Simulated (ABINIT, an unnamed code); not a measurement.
## Cs (Im-3m): phonons and their coupling to the electrons

Wanted: the coupling constant λ of Cs (Im-3m) at ambient pressure.

Calculated with ABINIT 10.8.3; DFT PBE, scalar-relativistic, plane waves, PseudoDojo norm-conserving pseudopotentials.

Report form: the programs' logs are mostly left out.

## 1. Starting point

It takes space group Im-3m (No. 229, cubic). The conventional cell has a = 6.157 Å, b = 6.157 Å, c = 6.157 Å, α = 90.00°, β = 90.00°, γ = 90.00°.

Structure file:

```cif
data_structure
_symmetry_space_group_name_H-M 'P 1'
_symmetry_Int_Tables_number 1
_cell_length_a 5.3318
_cell_length_b 5.3318
_cell_length_c 5.3318
_cell_angle_alpha 109.471
_cell_angle_beta 109.471
_cell_angle_gamma 109.471
_cell_volume 116.68
loop_
_atom_site_label
_atom_site_type_symbol
_atom_site_fract_x
_atom_site_fract_y
_atom_site_fract_z
_atom_site_occupancy
Cs1 Cs 0.00000 0.00000 0.00000 1
```

## 2. Relaxation

The harmonic expansion needs vanishing forces, and a free crystal bears no stress, so cell and atoms are brought to rest. Stress is more sensitive to the basis than forces are: the last 3 Ha under the cutoff are smoothed with ecutsm, and the cutoff is raised above that of the later runs.

The starting cell comes from a relaxation made beforehand in the unnamed code (PBE, PseudoDojo NC).

Contents of relax.abi:

```
# relaxation
ionmov 2
optcell 2
dilatmx 1.08
ntime 40
tolmxf 1.0d-05
tolvrs 1.0d-14
prtwf 0
prtden 0
chksymtnons 0

# basis, mesh and filling
ecut 25.0
ecutsm 3.0
ngkpt 8 8 8
nshiftk 1
shiftk 0.0 0.0 0.0
istwfk *1
occopt 7
tsmear 0.01
nband 10
nstep 100
diemac 1000000.0
prtebands 0
prtgsr 0

# cell and atoms
acell 3*1.0 Angstrom
rprim 
    -3.078309872 3.078309872 3.078309872
    3.078309872 -3.078309872 3.078309872
    3.078309872 3.078309872 -3.078309872
ntypat 1
znucl 55
natom 1
typat 1
xred 
    0.0 0.0 0.0
pp_dirpath "./pseudo"
pseudos "Cs.upf"
```

The run is started by

```console
OMP_NUM_THREADS=1 mpirun -n 4 abinit relax.abi > relax.log
```

Wall time 24 s (4 MPI ranks of Intel Xeon at 2.70GHz, shared host).

Little changed from the start: no atom moved by 0.005 Å and no cell edge by 0.1 %.

Numbers from this step:

```
volume per atom   : 116.7 Å³
pressure          : 0.002587 GPa
gap on the k-mesh : 0 eV
```

## 3. Self-consistent run for the response

First-order wavefunctions inherit every error of the ground state, hence the very tight tolvrs. Occupations are smeared.

Contents of gs.abi:

```
# ground state
tolvrs 1.0d-16
prtden 1
prtwf 1

# basis, mesh and filling
ecut 19.0
ngkpt 8 8 8
nshiftk 1
shiftk 0.0 0.0 0.0
istwfk *1
occopt 7
tsmear 0.01
nband 10
nstep 100
diemac 1000000.0
prtebands 0
prtgsr 0

# cell and atoms
acell 3*1.0 Angstrom
rprim 
    -3.078309874 3.078309874 3.078309874
    3.078309874 -3.078309874 3.078309874
    3.078309874 3.078309874 -3.078309874
ntypat 1
znucl 55
natom 1
typat 1
xred 
    0.0 0.0 0.0
pp_dirpath "./pseudo"
pseudos "Cs.upf"
```

The run is started by

```console
OMP_NUM_THREADS=1 mpirun -n 4 abinit gs.abi > gs.log
```

It took 12 s on 4 MPI ranks.

Numbers from this step:

| Item | Value |
| --- | --- |
| pressure | 8.79e-4 GPa |

The cell stands at 8.8e-4 GPa, close enough for phonons.

## 4. Linear response at Γ

At q = 0 one unit cell holds all displacements. The response is solved for single atoms along the cell's directions, and symmetry skips those that follow from others. The crystal is treated as a metal, which screens a static field, so no field response is asked.

Contents of dfpt_gamma.abi:

```

# common to the responses
getwfk_filepath "gso_WFK"
kptopt 2
nqpt 1
qpt 0.0 0.0 0.0
asr 0
chneut 0

# displacements
rfphon 1
rfatpol 1 1
rfdir 1 1 1
tolvrs 1.0d-10
prtwf 0
prtpot 1

# basis, mesh and filling
ecut 19.0
ngkpt 8 8 8
nshiftk 1
shiftk 0.0 0.0 0.0
istwfk *1
occopt 7
tsmear 0.01
nband 10
nstep 100
diemac 1000000.0
prtebands 0
prtgsr 0

# cell and atoms
acell 3*1.0 Angstrom
rprim 
    -3.078309874 3.078309874 3.078309874
    3.078309874 -3.078309874 3.078309874
    3.078309874 3.078309874 -3.078309874
ntypat 1
znucl 55
natom 1
typat 1
xred 
    0.0 0.0 0.0
pp_dirpath "./pseudo"
pseudos "Cs.upf"
```

The run is started by

```console
OMP_NUM_THREADS=1 mpirun -n 4 abinit dfpt_gamma.abi > dfpt_gamma.log
```

The job ended after 23 s (4 MPI ranks).

With one atom there are acoustic modes alone, which should vanish; they come out at 2.46 cm⁻¹ in size, the error that the sum rule removes later.

## 5. Phonons on a q mesh

Linear response treats each wavevector of the 4×4×4 mesh in the unit cell; the first-order potentials are kept for the electron-phonon matrix elements.

Contents of dfpt_q.abi:

```
ndtset 7

# wavevectors
qpt1 0.25 0.0 0.0
qpt2 0.5 0.0 0.0
qpt3 0.25 0.25 0.0
qpt4 0.25 0.25 0.25
qpt5 -0.25 0.25 0.25
qpt6 0.5 0.5 0.25
qpt7 0.5 0.5 0.5

# displacements
getwfk_filepath "gso_WFK"
getwfq_filepath "gso_WFK"
kptopt 3
nqpt 1
rfphon 1
rfatpol 1 1
rfdir 1 1 1
tolvrs 1.0d-10
prtwf 0
prtpot 1

# basis, mesh and filling
ecut 19.0
ngkpt 8 8 8
nshiftk 1
shiftk 0.0 0.0 0.0
istwfk *1
occopt 7
tsmear 0.01
nband 10
nstep 100
diemac 1000000.0
prtebands 0
prtgsr 0

# cell and atoms
acell 3*1.0 Angstrom
rprim 
    -3.078309874 3.078309874 3.078309874
    3.078309874 -3.078309874 3.078309874
    3.078309874 3.078309874 -3.078309874
ntypat 1
znucl 55
natom 1
typat 1
xred 
    0.0 0.0 0.0
pp_dirpath "./pseudo"
pseudos "Cs.upf"
```

The run is started by

```console
OMP_NUM_THREADS=1 mpirun -n 4 abinit dfpt_q.abi > dfpt_q.log
```

Elapsed: 30 min, on 4 MPI ranks.

This step gave:

- lowest mode on the q mesh (acoustic ones at the zone centre apart): 5.47 cm⁻¹

Frequencies (cm⁻¹) before the sum rule at the irreducible wavevectors but Γ, which is solved apart; negative means imaginary. Frequencies by wavevector:

| q (fractions) | star | mode 1 | mode 2 | mode 3 |
| --- | --- | --- | --- | --- |
| 0.25 0 0 | 12 | 5.47 | 15.46 | 24.24 |
| 0.5 0 0 | 6 | 7.31 | 21.85 | 35.19 |
| 0.25 0.25 0 | 24 | 13.32 | 24.41 | 32.03 |
| 0.25 0.25 0.25 | 2 | 26.17 | 26.17 | 26.17 |
| -0.25 0.25 0.25 | 6 | 22.35 | 22.35 | 24.35 |
| 0.5 0.5 0.25 | 12 | 22.52 | 27.73 | 33.82 |
| 0.5 0.5 0.5 | 1 | 32.73 | 32.73 | 32.73 |

## 6. Interpolated phonon bands

anaddb transforms the dynamical matrices to force constants and back along the path; points of the mesh come back as solved, but for the sum rule and, in polar crystals, the LO-TO term at Γ; the rest is interpolation.

Contents of anaddb.abi:

```
ddb_filepath "all_DDB"
output_file "anaddb.abo"
outdata_prefix "anaddb"
ifcflag 1
ngqpt 4 4 4
nqshft 1
q1shft 0.0 0.0 0.0
asr 1
chneut 0
dipdip 0
dipquad 0
quadquad 0
enunit 0
eivec 0
nph1l 62
qph1l 
    0.0 0.0 0.0 1.0
    0.05 -0.05 0.05 1.0
    0.1 -0.1 0.1 1.0
    0.15 -0.15 0.15 1.0
    0.2 -0.2 0.2 1.0
    0.25 -0.25 0.25 1.0
    0.3 -0.3 0.3 1.0
    0.35 -0.35 0.35 1.0
    0.4 -0.4 0.4 1.0
    0.45 -0.45 0.45 1.0
    0.5 -0.5 0.5 1.0
    0.45 -0.45 0.5 1.0
    0.4 -0.4 0.5 1.0
    0.35 -0.35 0.5 1.0
    0.3 -0.3 0.5 1.0
    0.25 -0.25 0.5 1.0
    0.2 -0.2 0.5 1.0
    0.15 -0.15 0.5 1.0
    0.1 -0.1 0.5 1.0
    0.05 -0.05 0.5 1.0
    0.0 0.0 0.5 1.0
    0.0 0.0 0.45 1.0
    0.0 0.0 0.4 1.0
    0.0 0.0 0.35 1.0
    0.0 0.0 0.3 1.0
    0.0 0.0 0.25 1.0
    0.0 0.0 0.2 1.0
    0.0 0.0 0.15 1.0
    0.0 0.0 0.1 1.0
    0.0 0.0 0.05 1.0
    0.0 0.0 0.0 1.0
    0.025 0.025 0.025 1.0
    0.05 0.05 0.05 1.0
    0.075 0.075 0.075 1.0
    0.1 0.1 0.1 1.0
    0.125 0.125 0.125 1.0
    0.15 0.15 0.15 1.0
    0.175 0.175 0.175 1.0
    0.2 0.2 0.2 1.0
    0.225 0.225 0.225 1.0
    0.25 0.25 0.25 1.0
    0.275 0.175 0.275 1.0
    0.3 0.1 0.3 1.0
    0.325 0.025 0.325 1.0
    0.35 -0.05 0.35 1.0
    0.375 -0.125 0.375 1.0
    0.4 -0.2 0.4 1.0
    0.425 -0.275 0.425 1.0
    0.45 -0.35 0.45 1.0
    0.475 -0.425 0.475 1.0
    0.5 -0.5 0.5 1.0
    0.25 0.25 0.25 1.0
    0.225 0.225 0.275 1.0
    0.2 0.2 0.3 1.0
    0.175 0.175 0.325 1.0
    0.15 0.15 0.35 1.0
    0.125 0.125 0.375 1.0
    0.1 0.1 0.4 1.0
    0.075 0.075 0.425 1.0
    0.05 0.05 0.45 1.0
    0.025 0.025 0.475 1.0
    0.0 0.0 0.5 1.0
```

Contents of mrgddb.in:

```
all_DDB
merged
8
dfpt_gammao_DDB
dfpt_qo_DS1_DDB
dfpt_qo_DS2_DDB
dfpt_qo_DS3_DDB
dfpt_qo_DS4_DDB
dfpt_qo_DS5_DDB
dfpt_qo_DS6_DDB
dfpt_qo_DS7_DDB
```

The run is started by

```console
mrgddb < mrgddb.in > mrgddb.log
OMP_NUM_THREADS=1 anaddb anaddb.abi > anaddb.log
```

Wall time 0.71 s (1 thread).

Read from the output:

```
lowest frequency on the path : 0 cm⁻¹
```

Anaddb. Phonon branches along the path, in cm⁻¹:

```
    point  branch 1  branch 2  branch 3
        Γ         0         0         0
  halfway        22        22        24
        H        33        33        33
  halfway        22        28        34
        N         7        22        35
  halfway         5        15        24
        Γ         0         0         0
  halfway        14        14        28
        P        26        26        26
  halfway        17        31        31
        H        33        33        33
jump to P        26        26        26
  halfway        15        24        33
        N         7        22        35
```

All branches are real along the path.

## 7. Sums over the zone

Sums over the zone need many more wavevectors than were solved, so the interpolation is sampled on a dense mesh.

Contents of anaddb.abi:

```
ddb_filepath "all_DDB"
output_file "anaddb.abo"
outdata_prefix "anaddb"
ifcflag 1
ngqpt 4 4 4
nqshft 1
q1shft 0.0 0.0 0.0
asr 1
chneut 0
dipdip 0
dipquad 0
quadquad 0
prtdos 2
ng2qpt 10 10 10
dosdeltae 4.5563e-06
ntemper 11
temperinc 100.0
tempermin 0.0
```

The run is started by

```console
OMP_NUM_THREADS=1 anaddb anaddb.abi > anaddb.log
```

Elapsed: 0.72 s, on 1 thread.

This step gave:

```yaml
share_of_modes_beyond_3i_cm_minus1_on_the_dense_interpolated_mesh: 0
zero_point_energy_per_atom: 4.13 meV
heat_capacity_at_300_k: 24.92 J/(mol atoms K)
vibrational_entropy_at_300_k: 82.88 J/(mol atoms K)
```

Tetrahedra. Table of phonon density of states by wavenumber; read off at these points:

wavenumber (cm⁻¹), phonon density of states (1/cm⁻¹/cell) and a bar:
```
    -30.0      0.000 
    -27.0      0.000 
    -25.0      0.000 
    -22.0      0.000 
    -20.0      0.000 
    -17.0      0.000 
    -15.0      0.000 
    -12.0      0.000 
     -9.0      0.000 
     -7.0      0.000 
     -4.0      0.000 
     -2.0      0.000 
      1.0      0.001 
      3.0      0.004 
      6.0      0.017 ##
      9.0      0.070 #########
     11.0      0.087 ###########
     14.0      0.116 ###############
     16.0      0.086 ###########
     19.0      0.084 ###########
     21.0      0.102 #############
     22.0      0.133 #################
     24.0      0.122 ################
     26.0      0.107 ##############
     29.0      0.092 ############
     32.0      0.235 ##############################
     34.0      0.087 ###########
     37.0      0.000 
     39.0      0.000 
     42.0      0.000 
     44.0      0.000 
     47.0      0.000 
     50.0      0.000 
     52.0      0.000 
     55.0      0.000 
     57.0      0.000 
     60.0      0.000 
     62.0      0.000 
     65.0      0.000
```

Harmonic thermodynamic functions per atom, summed over the density of states scaled to three modes an atom; melting is ignored. Thermodynamic functions:

| T (K) | F_vib (meV/atom) | S (J/mol-atom/K) | C_V (J/mol-atom/K) |
| --- | --- | --- | --- |
| 0 | 4.13 | 0 | 0 |
| 50 | -6.61 | 38.65 | 24.01 |
| 100 | -31.51 | 55.58 | 24.7 |
| 200 | -99.04 | 72.78 | 24.88 |
| 300 | -180.1 | 82.88 | 24.92 |
| 400 | -269.8 | 90.05 | 24.93 |
| 500 | -366.2 | 95.61 | 24.93 |
| 600 | -467.7 | 100.2 | 24.94 |
| 700 | -573.5 | 104 | 24.94 |
| 800 | -683.1 | 107.3 | 24.94 |
| 900 | -795.9 | 110.3 | 24.94 |
| 1000 | -911.5 | 112.9 | 24.94 |

At 300 K the heat capacity has reached 100 % of the Dulong-Petit value.

## 8. Levels on a dense mesh

The coupling is a sum over pairs of states at the Fermi level and needs a much denser mesh than the density does.

Contents of nscf.abi:

```
# bands on a dense mesh
iscf -2
getden_filepath "gso_DEN"
tolwfr 1.0d-16
nbdbuf 2
prtwf 1

# basis, mesh and filling
ecut 19.0
ngkpt 16 16 16
nshiftk 1
shiftk 0.0 0.0 0.0
istwfk *1
occopt 7
tsmear 0.01
nband 10
nstep 100
diemac 1000000.0
prtebands 0
prtgsr 0

# cell and atoms
acell 3*1.0 Angstrom
rprim 
    -3.078309874 3.078309874 3.078309874
    3.078309874 -3.078309874 3.078309874
    3.078309874 3.078309874 -3.078309874
ntypat 1
znucl 55
natom 1
typat 1
xred 
    0.0 0.0 0.0
pp_dirpath "./pseudo"
pseudos "Cs.upf"
```

The run is started by

```console
OMP_NUM_THREADS=1 mpirun -n 4 abinit nscf.abi > nscf.log
```

Elapsed: 54 s, on 4 MPI ranks.

## 9. Electron-phonon sums

The double-delta sum over the Fermi surface is done by tetrahedra, which need no width.

Contents of eph.abi:

```
# electron-phonon driver
optdriver 7
eph_task 1
getwfk_filepath "nscfo_WFK"
getddb_filepath "all_DDB"
getdvdb_filepath "all_DVDB"
ddb_ngqpt 4 4 4
eph_intmeth 2
eph_fsewin 0.15
symdynmat 0
dipdip 0
dipquad 0
quadquad 0
ph_ngqpt 12 12 12
ph_nqshift 1
ph_qshift 0.0 0.0 0.0
ph_intmeth 1
ph_smear 3.0 meV
ph_ndivsm 8
ph_nqpath 6
ph_qpath 
    0.0 0.0 0.0
    0.5 -0.5 0.5
    0.0 0.0 0.5
    0.0 0.0 0.0
    0.25 0.25 0.25
    0.5 -0.5 0.5
prtphdos 0

# basis, mesh and filling
ecut 19.0
ngkpt 16 16 16
nshiftk 1
shiftk 0.0 0.0 0.0
istwfk *1
occopt 7
tsmear 0.01
nband 10
nstep 100
diemac 1000000.0
prtebands 0
prtgsr 0

# cell and atoms
acell 3*1.0 Angstrom
rprim 
    -3.078309874 3.078309874 3.078309874
    3.078309874 -3.078309874 3.078309874
    3.078309874 3.078309874 -3.078309874
ntypat 1
znucl 55
natom 1
typat 1
xred 
    0.0 0.0 0.0
pp_dirpath "./pseudo"
pseudos "Cs.upf"
```

The run is started by

```console
mrgdv merge all_DVDB dfpt_gammao_POT1 dfpt_qo_DS1_POT1 dfpt_qo_DS1_POT2 dfpt_qo_DS2_POT1 dfpt_qo_DS2_POT2 dfpt_qo_DS3_POT1 dfpt_qo_DS3_POT3 dfpt_qo_DS4_POT1 dfpt_qo_DS5_POT1 dfpt_qo_DS6_POT1 dfpt_qo_DS6_POT3 dfpt_qo_DS7_POT1
OMP_NUM_THREADS=1 mpirun -n 4 abinit eph.abi > eph.log
```

It took 3 min on 4 MPI ranks; 12 min of CPU time.

Read from the output:

```
electron-phonon coupling constant                   : 0.1501
density of states at the Fermi level                : 1.367 states/eV/cell
logarithmic mean frequency weighted by the coupling : 27.8 K
```

Couplings of single modes at the solved wavevectors; frequencies and widths converted from Hartree. Mode couplings:

```
  q (fractions)  mode  frequency (cm⁻¹)   lambda  linewidth (GHz)
       0.25 0 0     1               4.9   0.0115                0
       0.25 0 0     2              15.3  7.00e-4                0
       0.25 0 0     3              24.1   0.1525             1.42
        0.5 0 0     1               6.9   0.0055                0
        0.5 0 0     2              21.7  3.00e-4                0
        0.5 0 0     3              35.1    0.052             1.02
    0.25 0.25 0     1              13.1   0.1638             0.45
    0.25 0.25 0     2              24.3   0.0202             0.19
    0.25 0.25 0     3              31.9   0.0418             0.68
 0.25 0.25 0.25     1              26.1   0.0416             0.45
 0.25 0.25 0.25     2              26.1   0.0416             0.45
 0.25 0.25 0.25     3              26.1   0.0415             0.45
-0.25 0.25 0.25     1              22.2   0.0311             0.25
-0.25 0.25 0.25     2              22.2   0.0311             0.25
-0.25 0.25 0.25     3              24.2   0.0781             0.73
   0.5 0.5 0.25     1              22.4   0.0167             0.13
   0.5 0.5 0.25     2              27.6   0.0156             0.19
   0.5 0.5 0.25     3              33.7   0.0298             0.54
    0.5 0.5 0.5     1              32.6   0.0093             0.16
    0.5 0.5 0.5     2              32.6   0.0093             0.16
    0.5 0.5 0.5     3              32.6   0.0073             0.12
```

ω_log is not in the output file: it is worked out here from the mode couplings with the weights of the stars. The run also writes an interpolated α²F; it is smeared by 3 meV, which distorts soft spectra, and is not used here.

λ sums to 0.15 on the q mesh, where the acoustic modes at Γ count as zero; the strongest single coupling, 0.16, is that of mode 1 at q = (0.25 0.25 0) (the Gaussian sums give totals of 0.26 and 0.21).

## 10. Coupling on the Fermi surface

The same sum with Gaussians of 0.14 eV shows how far λ hangs on the way of summing.

eph.abi, as its differences from that of step 9:

```diff
@@ -7,3 +7,4 @@
 ddb_ngqpt 4 4 4
-eph_intmeth 2
+eph_intmeth 1
+eph_fsmear 0.005
 eph_fsewin 0.15
```

The run is started by

```console
OMP_NUM_THREADS=1 mpirun -n 4 abinit eph.abi > eph.log
```

The job ended after 6.1 min (4 MPI ranks; 25 min of CPU time).

This step gave:

```
electron-phonon coupling constant                   : 0.2563
logarithmic mean frequency weighted by the coupling : 15.8 K
```

[end of part 1 of 2]

[Host names and launcher messages were left out of these logs when they were recorded.]

[Logs are printed without paths, hosts, clocks, repeated set-up lines and the standing remarks that a program may print on its own settings, such as how far it seeks lower states.]

[Hosts, paths, dates, database ids (printed as entryN), source tags and the programs' standing remarks are cut or masked in the printed files.]
